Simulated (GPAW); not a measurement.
# Calculated records

**MgSe (P6_3mc): one start, several treatments of the self-energy**

The structure is hexagonal, space group P6_3mc (No. 186). Conventional cell: a = 4.221 Å, b = 4.221 Å, c = 6.817 Å, α = 90.00°, β = 90.00°, γ = 120.00°. Nearest to Mg lie 4 Se at 2.57 to 2.58 Å. Se has 4 Mg at 2.57 to 2.58 Å nearest. Farther neighbours and most contacts between anions are not listed.

| Item | Value |
| --- | --- |
| method | DFT, LDA, plane waves, PAW (and 3 further levels or steps) |
| program | GPAW 26.7.0 |
| settings of one run | cutoff 450 eV, GPAW PAW setups 1.2.1 data release, 3×3×2 k-mesh, nbands 248 |
| cost | 6 runs, 2.2 min in all on 4 MPI ranks of Arm Neoverse V1, shared host (the runs of this entry) |
| notes | The cell and positions are those that the Materials Project relaxed with its own functionals (PBE, PBE+U or r2SCAN), kept fixed. This is not the form that MgSe usually takes at ambient conditions. Limits: no spin-orbit coupling. Bands and cutoff are finite, so the gap is not at the basis limit. The miss can reach some tenths of an eV and take either sign; the mesh is an error of its own. The 3×3×2 mesh is coarse for this cell, which bears on the long-range parts of exchange and screening. |
| G0W0, Godby-Needs plasmon pole | 3.738 eV |
| one-shot HSE06 | 3.542 eV |
| G0W0, extrapolated in the cutoff | 4.046 eV |
| one-shot Hartree-Fock | 9.219 eV |
| G0W0, full frequency, Hilbert transform | 3.737 eV |
| known limits | not at the basis limit; no spin-orbit coupling; coarse k mesh |

One-shot HSE06: −0.196 eV against G0W0, Godby-Needs plasmon pole. G0W0, extrapolated in the cutoff: +0.308 eV against G0W0, Godby-Needs plasmon pole, at other bands or cutoff, so not like for like.

[Runs of the session that timed out or met a known fault of the program may be left out.]

[Hosts, paths, dates, database ids (printed as entryN), source tags and the programs' standing remarks are cut or masked in the printed files.]
